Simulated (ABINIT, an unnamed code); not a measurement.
# A GW chain in ABINIT: AlAs (F-43m), part 3 of 3

Aim: the G0W0 gap of AlAs (F-43m) on PBE, step by step.

ABINIT 10.8.3; PBE and many-body steps on it, plane waves. Known limits of the many-body steps: not at the basis limit; no spin-orbit coupling.

So far. Step 4 (Empty states on the mesh, 6×6×6 mesh, 428 bands): On this mesh the gap is 1.436 eV. Step 5 (Screening, 6×6×6 mesh, 179 bands, screening to 212.2 eV): Local fields lower ε∞ by 12 %.

## (6) Self-energy, 6×6×6 mesh, 179 bands, screening to 212.2 eV

The self-energy is evaluated for the states that the input lists, and the levels follow from it, in one-shot runs by the linearised quasiparticle equation.

This step: G0W0 on PBE, plane waves, norm-conserving pseudopotentials.

File run.abi:

```
acell 3*1.0 Angstrom
rprim 
  0.000000000000 2.830400000000 2.830400000000
  2.830400000000 0.000000000000 2.830400000000
  2.830400000000 2.830400000000 -0.000000000000
ntypat 2
znucl 13 33
natom 2
typat 1 2
xred 
  0.000000000000 0.000000000000 0.000000000000
  0.250000000000 0.250000000000 0.250000000000
pp_dirpath "pseudos"
pseudos "Al.upf, As.upf"
ecut 44
ngkpt 6 6 6
nshiftk 1
shiftk 0 0 0
kptopt 1
chksymbreak 0
istwfk *1
occopt 1
irdwfk 1
optdriver 4
nband 179
gwcalctyp 0
ecutsigx 44
symsigma 1
nkptgw 2
kptgw 
  0.0000000000 0.0000000000 0.0000000000
  0.5000000000 0.5000000000 0.0000000000
bdgw 
  11 17
  12 15
ecuteps 7.8
irdscr 1
ppmodel 1
indata_prefix "in"
outdata_prefix "out"
tmpdata_prefix "tmp"
```

On the command line:

```console
OMP_NUM_THREADS=1 mpirun -n 4 abinit run.abi > log
```

Numbers of over 12 decimals in the logs are rounded to 6 here.

The log of the run:

```text
.Version 10.8.3 of ABINIT. v10.8.2 released Aug 2026.

 Symmetries : space group F-4 3 m (#216); Bravais cF (face-center cubic)
[... echo of the input left out ...]
== DATASET  1 ==================================================================
-   mpi_nproc: 4, omp_nthreads: 1 (-1 if OMP is not activated)

--- !DatasetInfo
iteration_state: {dtset: 1, }
dimensions: {natom: 2, nkpt: 16, mband: 179, nsppol: 1, nspinor: 1, nspden: 1, mpw: 4314, }
cutoff_energies: {ecut:  44.0, pawecutdg:  -1.0, }
electrons: {nelect:   2.60000000E+01, charge:   0.00000000E+00, occopt:   1.00000000E+00, tsmear:   1.00000000E-02, }

 SIGMA: Calculation of the GW corrections

 Based on a program developped by R.W. Godby, V. Olevano, G. Onida, and L. Reining.
 Incorporated in ABINIT by V. Olevano, G.-M. Rignanese, and M. Torrent.
.Using double precision arithmetic ; gwpc =  8

[... cell and pseudopotentials left out ...]
--------------------------------------------------------------------------------

 ==== K-mesh for the wavefunctions ====
 Number of points in the irreducible wedge :    16
[... list of points left out ...]
 Together with 24 symmetry operations and time-reversal symmetry
 yields   216 points in the full Brillouin Zone.

 ==== Q-mesh for screening function ====
 Number of points in the irreducible wedge :    16
[... list of points left out ...]
 Together with 24 symmetry operations and time-reversal symmetry
 yields   216 points in the full Brillouin Zone.

 vcoul_init : cutoff-mode = AUXILIARY_FUNCTION
 q-points for optical limit:   1
     1)      0.000010    0.000020    0.000030
 setmesh: FFT mesh size selected  =    45x   45x   45
          total number of points  =        91125

 Number of electrons calculated from density =   26.0000; Expected =   26.0000
 average of density, n =  0.084958
 r_s =    1.4111
 omega_plasma =   28.1162 [eV]

 === KS Band Gaps ===
  >>>> For spin  1
   Minimum direct gap =   2.0442 [eV], located at k-point      :   0.0000  0.0000  0.0000
   Fundamental gap    =   1.4358 [eV], Top of valence bands at :   0.0000  0.0000  0.0000
                                       Bottom of conduction at :   0.5000  0.5000  0.0000
 SIGMA fundamental parameters:
 PLASMON POLE MODEL  1
 number of plane-waves for SigmaX                 4279
 number of plane-waves for SigmaC and W            331
 number of plane-waves for wavefunctions          4279
 number of bands                                   179
 number of independent spin polarizations            1
 number of spinorial components                      1
 number of k-points in IBZ                          16
 number of q-points in IBZ                          16
 number of symmetry operations                      24
 number of k-points in BZ                          216
 number of q-points in BZ                          216
 number of frequencies for dSigma/dE                 9
 frequency step for dSigma/dE [eV]                0.25
 number of omega for Sigma on real axis              0
 max omega for Sigma on real axis  [eV]           0.00
 zcut for avoiding poles [eV]                     0.10

 EPSILON^-1 parameters (SCR file):
 dimension of the eps^-1 matrix on file            331
 dimension of the eps^-1 matrix used               331
 number of plane-waves for wavefunctions          4279
 number of bands                                   179
 number of q-points in IBZ                          16
 number of frequencies                               2
 number of real frequencies                          1
 number of imag frequencies                          1

 matrix elements of self-energy operator (all in [eV])

 Perturbative Calculation

--- !SelfEnergy_ee
iteration_state: {dtset: 1, }
kpoint     : [   0.000,    0.000,    0.000, ]
spin       : 1
KS_gap     :    2.044
QP_gap     :    2.803
Delta_QP_KS:    0.759
data: !SigmaeeData |
     Band     E0 <VxcDFT>   SigX SigC(E0)      Z dSigC/dE  Sig(E)    E-E0       E
       11   4.434 -13.043 -14.842   0.937   0.784  -0.275 -13.719  -0.676   3.758
       12   4.434 -13.043 -14.842   0.937   0.784  -0.275 -13.719  -0.676   3.758
       13   4.434 -13.043 -14.842   0.937   0.784  -0.275 -13.719  -0.676   3.758
       14   6.478 -11.877  -7.948  -3.824   0.794  -0.259 -11.794   0.082   6.560
       15   8.727  -9.579  -5.167  -4.371   0.785  -0.275  -9.547   0.032   8.759
       16   8.727  -9.579  -5.167  -4.371   0.785  -0.275  -9.547   0.032   8.759
       17   8.727  -9.579  -5.167  -4.371   0.785  -0.275  -9.547   0.032   8.759

--- !SelfEnergy_ee
iteration_state: {dtset: 1, }
kpoint     : [   0.500,    0.500,    0.000, ]
spin       : 1
KS_gap     :    3.609
QP_gap     :    4.355
Delta_QP_KS:    0.746
data: !SigmaeeData |
     Band     E0 <VxcDFT>   SigX SigC(E0)      Z dSigC/dE  Sig(E)    E-E0       E
       12   2.260 -11.606 -14.375   1.656   0.771  -0.298 -12.464  -0.857   1.403
       13   2.260 -11.606 -14.375   1.656   0.771  -0.298 -12.464  -0.857   1.403
       14   5.870  -8.455  -4.893  -3.701   0.802  -0.247  -8.567  -0.112   5.758
       15   6.735  -9.162  -5.383  -3.774   0.799  -0.252  -9.158   0.004   6.738

== END DATASET(S) ==============================================================
================================================================================

 -outvars: echo values of variables after computation  --------
           etotal      0.0000000000E+00
            nband         179
             nkpt          16
          spgroup         216
 [... the other variables as echoed above ...]

 Calculation completed.
```

Numbers from this step:

* G0W0 gap on the points computed: 2 eV
* starting gap on the mesh: 1.436 eV
* k of the valence top: 0, 0, 0
* k of the conduction bottom: 0.5, 0.5, 0
* Z at the valence top: 0.784
* Z at the conduction bottom: 0.802
* least direct G0W0 gap on the computed points: 2.802 eV

The gap on the mesh goes from 1.44 eV to 2.00 eV, a correction of +0.56 eV.

Limits: finite bands, cutoff and mesh; no spin-orbit coupling. v1 is the top filled band, c1 the lowest empty one. The levels before and after the correction (eV, zero at the valence-band top of each column):

```csv
,conduction bottom,valence top
Kohn-Sham,1.44,0.00
G0W0,2.00,0.00
```

```csv
,level,energy (eV)
Kohn-Sham,Γ v3-v1,0.000
Kohn-Sham,Γ c1,2.044
Kohn-Sham,Γ c2-c4,4.293
Kohn-Sham,(0.5 0.5 0) v2-v1,-2.173
Kohn-Sham,(0.5 0.5 0) c1,1.436
Kohn-Sham,(0.5 0.5 0) c2,2.301
G0W0,Γ v3-v1,0.000
G0W0,Γ c1,2.802
G0W0,Γ c2-c4,5.001
G0W0,(0.5 0.5 0) v2-v1,-2.355
G0W0,(0.5 0.5 0) c1,2.000
G0W0,(0.5 0.5 0) c2,2.980
```

## (8) Outcome

| Item | Value |
| --- | --- |
| PBE gap | 1.44 eV, indirect |
| G0W0 gap on the mesh | 2.00 eV |
| GW settings | 6×6×6 mesh, 179 bands, screening to 212.2 eV, Godby-Needs plasmon pole |
| known limits | not at the basis limit; no spin-orbit coupling |

G0W0 moves the gap on the mesh from 1.44 eV to 2.00 eV (+0.56 eV), with Z of 0.78 and 0.80 at the edges. Local fields lower the RPA ε∞ on this mesh from 11.51 to 10.14. Only 2 of the mesh's irreducible points were corrected, so a valley elsewhere could overtake. The dearest step here is «screening». Against experiment, by G0W0@PBE: the direct gap of 2.80 eV lies −0.22 eV from the measured 3.018 eV (direct, 300 K, quoted 2023). An exciton line or allowed optical edge lies below the quasiparticle gap by the binding energy; a forbidden edge can push the onset above it. The calculation has static nuclei and no excitons; a measured gap holds zero-point and thermal motion, which mostly lowers it. Bands and cutoff are finite, so the gap is not at the basis limit. The miss can reach some tenths of an eV and take either sign; the mesh is an error of its own. In the G0W0 run levels were corrected at 2 k points alone, so a gap called «on the mesh» is the least over those, and an edge elsewhere would be missed. The many-body steps are scalar-relativistic: spin-orbit coupling is not in them.

[Paths, hosts, dates, memory and timing lines, banners, echoed tables and standing remarks are left out of the program output.]

[Logs are printed without paths, hosts, clocks, repeated set-up lines and the standing remarks that a program may print on its own settings, such as how far it seeks lower states.]

[Runs of the session that timed out or met a known fault of the program may be left out.]

[Hosts, paths, dates, database ids (printed as entryN), source tags and the programs' standing remarks are cut or masked in the printed files.]

[G0W0 gaps are taken among the corrected bands and points alone; a level outside them can change the order at an edge.]

[Where the unnamed code stands beside ABINIT at settings called matched, ABINIT's density can come from a denser mesh and the files from another edition; pairs whose starting gaps differed by over 0.03 eV were left out, so agreement reads better than it is.]
